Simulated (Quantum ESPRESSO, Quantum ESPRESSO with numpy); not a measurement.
# BP under biaxial strain, [111] free, part 3 of 3

How do the gap, the valleys and the masses of BP change in a film strained to its substrate, grown along [111]? The cell was relaxed beforehand at this level; its volume lies 0.6 % over that of the starting entry.

Quantum ESPRESSO 7.5; DFT PBE, scalar-relativistic, plane waves, PseudoDojo norm-conserving pseudopotentials, table sr-pbe-0.4.1-standard.

So far, gap (eV): step 4 (band edges, strain +0 %) 1.26; step 10 (strain -0.01) 1.19; step 12 (strain 0.01) 1.22; step 14 (strain -0.015) 1.14; step 16 (strain 0.015) 1.20.

### Step 17. Cell, strain -2 %

Contents of relax.in:

```
 &control
    calculation='relax',
    prefix='x',
    outdir='./tmp',
    pseudo_dir='./pseudo',
    tprnfor=.true.,
    tstress=.true.,
    forc_conv_thr=1.5d-04,
    etot_conv_thr=1.0d-06,
    nstep=40,
 /
 &system
    ibrav=0,
    nat=2,
    ntyp=2,
    ecutwfc=76.0,
    occupations='smearing',
    smearing='gaussian',
    degauss=0.001,
 /
 &electrons
    conv_thr=1.0d-10,
    mixing_beta=0.7,
    electron_maxstep=100,
 /
 &ions
 /
ATOMIC_SPECIES
 B      10.8100  B.upf
 P      30.9738  P.upf
CELL_PARAMETERS angstrom
     0.036236234    2.264394679    2.264394679
     2.264394679    0.036236234    2.264394679
     2.264394679    2.264394679    0.036236234
ATOMIC_POSITIONS crystal
 B      0.000000000   0.000000000   0.000000000
 P      0.750000000   0.750000000   0.750000000
K_POINTS automatic
 8 8 8 0 0 0
```

The run is started by

```sh
$ OMP_NUM_THREADS=1 mpirun -n 4 pw.x -nk 4 -in relax.in > relax.out
```

What it wrote:

```text
[banner, memory and clock lines left out]
Program PWSCF v.7.5

     Message from routine setup:
     using ibrav=0 with symmetry is DISCOURAGED, use correct ibrav instead

     G-vector sticks info

     bravais-lattice index     =            0
     lattice parameter (alat)  =       6.0519  a.u.
     unit-cell volume          =     152.9438 (a.u.)^3
     number of atoms/cell      =            2
     number of atomic types    =            2
[...]
bfgs converged in   4 scf cycles and   3 bfgs steps
     (criteria: energy <  1.0E-06 Ry, force <  1.5E-04 Ry/Bohr)

     End of BFGS Geometry Optimization

     Final energy             =     -19.7916402767 Ry

     File ./tmp/x.bfgs deleted, as requested
Begin final coordinates

ATOMIC_POSITIONS (crystal)
B               -0.0007167191       -0.0007167191       -0.0007167191
P                0.7507167191        0.7507167191        0.7507167191
End final coordinates

     XML data file, charge density, pseudopotentials, collected wavefunctions
[key lines of the parts left out:]
!    total energy              =     -19.79164028 Ry
the Fermi energy is    10.6405 ev
convergence has been achieved in   3 iterations
```

The job ended after 13 s (4 MPI ranks of Arm Neoverse V1, shared host; peak memory 0.16 GiB).

With a free strain of +0.39 %, built into this cell, the stress on the free axis is gone.

### Step 18. Band edges, strain -2 %

Contents of bands.in:

```
 &control
  verbosity = 'high'
    calculation='bands',
    prefix='x',
    outdir='./tmp',
    pseudo_dir='./pseudo',
 /
 &system
  nbnd = 12
    ibrav=0,
    nat=2,
    ntyp=2,
    ecutwfc=76.0,
    occupations='smearing',
    smearing='gaussian',
    degauss=0.001,
 /
 &electrons
  diago_full_acc = .true.
  diago_thr_init = 1.0d-9
    conv_thr=1.0d-10,
    mixing_beta=0.7,
    electron_maxstep=100,
 /
 ATOMIC_SPECIES
 B      10.8100  B.upf
 P      30.9738  P.upf
CELL_PARAMETERS angstrom
     0.036236234    2.264394679    2.264394679
     2.264394679    0.036236234    2.264394679
     2.264394679    2.264394679    0.036236234
ATOMIC_POSITIONS crystal
 B     -0.000716719  -0.000716719  -0.000716719
 P      0.750716719   0.750716719   0.750716719
K_POINTS crystal
 159
  -0.001572493  0.425808474  0.425808474 1
  -0.001341806  0.440224059  0.440224059 1
   0.012843091  0.426039161  0.440224059 1
   0.012843091  0.440224059  0.426039161 1
   0.008783984  0.436164952  0.446195189 1
  -0.011602730  0.435838711  0.425808474 1
   0.008783984  0.446195189  0.436164952 1
  -0.011602730  0.425808474  0.435838711 1
      [... 151 more points cut here ...]
```

The run is started by

```sh
$ OMP_NUM_THREADS=1 mpirun -n 4 pw.x -nk 4 -in bands.in > bands.out
```

What it wrote:

```text
[banner, memory and clock lines left out]
Program PWSCF v.7.5

     Atomic positions and unit cell read from directory:
     ./tmp/x.save/

     Message from routine setup:
     using ibrav=0 with symmetry is DISCOURAGED, use correct ibrav instead

     G-vector sticks info

     bravais-lattice index     =            0
     lattice parameter (alat)  =       6.0519  a.u.
     unit-cell volume          =     152.9438 (a.u.)^3
     number of atoms/cell      =            2
     number of atomic types    =            2
     number of electrons       =         8.00
[...]
25.0411  26.0142  28.0833  28.3061

          k = 0.6083 0.0144-0.0060 (  1712 PWs)   bands (ev):

    -1.8883   1.9066   5.4106   5.6849  10.8598  11.7781  21.2757  21.3592
    24.8836  25.8171  28.0262  28.5416

          k = 0.6083-0.0060 0.0144 (  1712 PWs)   bands (ev):

    -1.8883   1.9066   5.4106   5.6849  10.8598  11.7781  21.2757  21.3592
    24.8836  25.8171  28.0262  28.5416

     [... levels at further points cut ...]
          k = 0.0683 0.0212-0.0228 (  1723 PWs)   bands (ev):

    -6.0066   9.2173   9.3467   9.6006  12.9536  13.3894  13.5562  17.6897
    21.2253  21.6383  21.7622  25.5341

     XML data file, pseudopotentials, collected wavefunctions
```

The job ended after 15 s (4 MPI ranks; peak memory 0.16 GiB).

Principal masses from central differences at 0.008 and 0.03 1/Å; none where several bands meet, where no mass tensor could be fitted or where the gap at the point is too small for a parabola; 0.04 and 0.08 1/Å away from Γ, extrapolated to zero step, since the plane-wave count jumps with k; further search points (duplicates, points on the flank of a listed extremum, points without a mass tensor) are left out. Band extrema:

```tsv
band	point	k1	k2	k3	valleys in the zone	degeneracy	E - E_VBM (eV)	direct gap there (eV)	m1 (m_e)	m2 (m_e)	m3 (m_e)	DOS mass of one valley (m_e)	conductivity mass (m_e)	non-parabolicity (1/eV)
conduction	Γ-X	-0.0016	0.4258	0.4258	6	1	1.095	5.134	0.178	0.318	1.64	0.453	0.321	-
valence	Γ	0	0	0	1	2	0	3.08	-	-	-	-	-	-
```

The gap is 1.095 eV, -161 meV against the first member of the series.

### Step 19. Cell, strain +2 %

Edit relax.in of step 17 so:

```diff
@@ -31,5 +31,5 @@
 CELL_PARAMETERS angstrom
-     0.036236234    2.264394679    2.264394679
-     2.264394679    0.036236234    2.264394679
-     2.264394679    2.264394679    0.036236234
+    -0.035674990    2.283428697    2.283428697
+     2.283428697   -0.035674990    2.283428697
+     2.283428697    2.283428697   -0.035674990
 ATOMIC_POSITIONS crystal
```

The run is started by

```sh
$ OMP_NUM_THREADS=1 mpirun -n 4 pw.x -nk 4 -in relax.in > relax.out
```

What it wrote:

```text
[banner, memory and clock lines left out]
Program PWSCF v.7.5

     Message from routine setup:
     using ibrav=0 with symmetry is DISCOURAGED, use correct ibrav instead

     G-vector sticks info

     bravais-lattice index     =            0
     lattice parameter (alat)  =       6.1028  a.u.
     unit-cell volume          =     164.4555 (a.u.)^3
     number of atoms/cell      =            2
     number of atomic types    =            2
[...]
bfgs converged in   4 scf cycles and   3 bfgs steps
     (criteria: energy <  1.0E-06 Ry, force <  1.5E-04 Ry/Bohr)

     End of BFGS Geometry Optimization

     Final energy             =     -19.7918362341 Ry

     File ./tmp/x.bfgs deleted, as requested
Begin final coordinates

ATOMIC_POSITIONS (crystal)
B                0.0005861411        0.0005861411        0.0005861411
P                0.7494138589        0.7494138589        0.7494138589
End final coordinates

     XML data file, charge density, pseudopotentials, collected wavefunctions
[key lines of the parts left out:]
!    total energy              =     -19.79183623 Ry
the Fermi energy is     9.5345 ev
convergence has been achieved in   3 iterations
```

Wall time 13 s (4 MPI ranks); peak memory 0.16 GiB; 52 s of CPU time.

With a free strain of -0.35 %, built into this cell, the stress on the free axis is gone.

### Step 20. Band edges, strain +2 %

Contents of bands.in:

```
 &control
  verbosity = 'high'
    calculation='bands',
    prefix='x',
    outdir='./tmp',
    pseudo_dir='./pseudo',
 /
 &system
  nbnd = 12
    ibrav=0,
    nat=2,
    ntyp=2,
    ecutwfc=76.0,
    occupations='smearing',
    smearing='gaussian',
    degauss=0.001,
 /
 &electrons
  diago_full_acc = .true.
  diago_thr_init = 1.0d-9
    conv_thr=1.0d-10,
    mixing_beta=0.7,
    electron_maxstep=100,
 /
 ATOMIC_SPECIES
 B      10.8100  B.upf
 P      30.9738  P.upf
CELL_PARAMETERS angstrom
    -0.035674990    2.283428697    2.283428697
     2.283428697   -0.035674990    2.283428697
     2.283428697    2.283428697   -0.035674990
ATOMIC_POSITIONS crystal
 B      0.000586141   0.000586141   0.000586141
 P      0.749413859   0.749413859   0.749413859
K_POINTS crystal
 106
   0.001039178  0.416034500  0.416034500 1
   0.000812064  0.430571259  0.430571259 1
   0.015575937  0.415807386  0.430571259 1
   0.015575937  0.430571259  0.415807386 1
   0.011157625  0.426152947  0.436592581 1
  -0.009400456  0.426474135  0.416034500 1
   0.011157625  0.436592581  0.426152947 1
  -0.009400456  0.416034500  0.426474135 1
      [... 98 more points cut here ...]
```

The run is started by

```sh
$ OMP_NUM_THREADS=1 mpirun -n 4 pw.x -nk 4 -in bands.in > bands.out
```

What it wrote:

```text
[banner, memory and clock lines left out]
Program PWSCF v.7.5

     Atomic positions and unit cell read from directory:
     ./tmp/x.save/

     Message from routine setup:
     using ibrav=0 with symmetry is DISCOURAGED, use correct ibrav instead

     G-vector sticks info

     bravais-lattice index     =            0
     lattice parameter (alat)  =       6.1028  a.u.
     unit-cell volume          =     164.4555 (a.u.)^3
     number of atoms/cell      =            2
     number of atomic types    =            2
     number of electrons       =         8.00
[...]
23.0721  24.4954  26.1713  26.7280

          k = 0.5832 0.0258 0.0053 (  1830 PWs)   bands (ev):

    -2.6692   1.3920   4.7401   4.9880   9.9855  10.9758  19.4329  19.5740
    22.9326  24.3346  26.1387  27.0218

          k = 0.5832 0.0053 0.0258 (  1830 PWs)   bands (ev):

    -2.6692   1.3920   4.7401   4.9880   9.9855  10.9758  19.4329  19.5740
    22.9326  24.3346  26.1387  27.0218

     [... levels at further points cut ...]
          k = 0.0089-0.0089-0.0089 (  1852 PWs)   bands (ev):

    -6.4089   8.5992   8.6188   8.7729  11.9075  11.9131  12.2481  15.4537
    19.9438  20.5966  20.5987  24.1127

     XML data file, pseudopotentials, collected wavefunctions
```

Wall time 11 s (4 MPI ranks); peak memory 0.16 GiB.

Principal masses from central differences at 0.008 and 0.03 1/Å; none where several bands meet, where no mass tensor could be fitted or where the gap at the point is too small for a parabola; 0.04 and 0.08 1/Å away from Γ, extrapolated to zero step, since the plane-wave count jumps with k. Band extrema:

```tsv
band	point	k1	k2	k3	valleys in the zone	degeneracy	E - E_VBM (eV)	direct gap there (eV)	m1 (m_e)	m2 (m_e)	m3 (m_e)	DOS mass of one valley (m_e)	conductivity mass (m_e)	non-parabolicity (1/eV)
conduction	Γ-X	0.001	0.416	0.416	6	1	1.178	4.963	0.188	0.297	1.4	0.428	0.319	-
valence	Γ	0	0	0	1	1	0	3.119	0.149	0.542	0.542	0.353	0.289	-
```

The gap is 1.178 eV, -77 meV against the first member of the series.

### Step 21. The series

This step: DFT PBE, scalar-relativistic, plane waves, PseudoDojo norm-conserving pseudopotentials, table sr-pbe-0.4.1-standard (Quantum ESPRESSO with numpy post-processing).

In-plane strain imposed, axis 111 free. Series, by row:

```tsv
imposed strain	strain of the first free axis	strain of the second free axis	pressure (GPa)	volume (Å³/atom)	gap (eV)	VBM	CBM	electron conductivity mass (m_e)	hole conductivity mass (m_e)	next valence level below the top (eV)
-0.02	0.00391	-	6.37	11.33	1.095	Γ	Γ-X (0,0.43,0.43)	0.321	-	-
-0.015	0.00289	-	4.68	11.44	1.145	Γ	Γ-X (0,0.42,0.42)	0.316	-	-
-0.01	0.0019	-	3.06	11.54	1.188	Γ	Γ-X (0,0.42,0.42)	0.314	-	0.1087
-0.005	9.50e-4	-	1.49	11.65	1.224	Γ	Γ-X (0,0.41,0.41)	0.313	-	0.0517
0	0	-	0	11.75	1.256	Γ	Γ-X (0,0.41,0.41)	0.312	0.366	-
0.005	-9.50e-4	-	-1.43	11.86	1.236	Γ	Γ-X (0,0.41,0.41)	0.313	0.285	0.0467
0.01	-0.0018	-	-2.8	11.97	1.216	Γ	Γ-X (0,0.41,0.41)	0.314	0.284	0.0878
0.015	-0.00268	-	-4.12	12.08	1.197	Γ	Γ-X (0,0.41,0.41)	0.317	0.286	-
0.02	-0.00354	-	-5.37	12.19	1.178	Γ	Γ-X (0,0.42,0.42)	0.319	0.289	-
```

### Step 22. What came out

```
strain -2 %   : gap 1.095 eV, electron conductivity mass 0.321 mₑ
strain -1.5 % : gap 1.145 eV, electron conductivity mass 0.316 mₑ
strain -1 %   : gap 1.188 eV, electron conductivity mass 0.314 mₑ
strain -0.5 % : gap 1.224 eV, electron conductivity mass 0.313 mₑ
strain +0 %   : gap 1.256 eV, electron conductivity mass 0.312 mₑ
strain +0.5 % : gap 1.236 eV, electron conductivity mass 0.313 mₑ
strain +1 %   : gap 1.216 eV, electron conductivity mass 0.314 mₑ
strain +1.5 % : gap 1.197 eV, electron conductivity mass 0.317 mₑ
strain +2 %   : gap 1.178 eV, electron conductivity mass 0.319 mₑ
```

**Reading.** Under compression the gap changes by -80 meV for each per cent of compression (line through 5 points, worst residual 6 meV). Under tension the gap changes by -39 meV for each per cent of tension (line through 5 points, worst residual 1 meV). At small strain the free axis responds with -0.19 times the imposed strain. The strain splits the valence top: the next level lies 109 meV below it at -1 % and 88 meV below it at +1 %. Without spin–orbit coupling, spacings that are not well above its splitting, and the hole masses, are not those of the real crystal. The structure type is kept, and no dislocations or phase changes relieve the strain. Valleys keep the names that they have in the unstrained crystal. The electron mass in the table averages three directions; which valleys are lowest decides the masses in and across the plane. Masses in the series are curvatures where the edge is a single band and thermal averages where it is degenerate or crowded, so they are not all alike in kind. Semilocal functionals usually give gaps that are too small, and light masses that are too light along with them.

[Launcher and loader lines and one remark on files are left out of these logs.]

[Logs are printed without paths, hosts, clocks, repeated set-up lines and the standing remarks that a program may print on its own settings, such as how far it seeks lower states.]

[Hosts, paths, dates, database ids (printed as entryN), source tags and the programs' standing remarks are cut or masked in the printed files.]
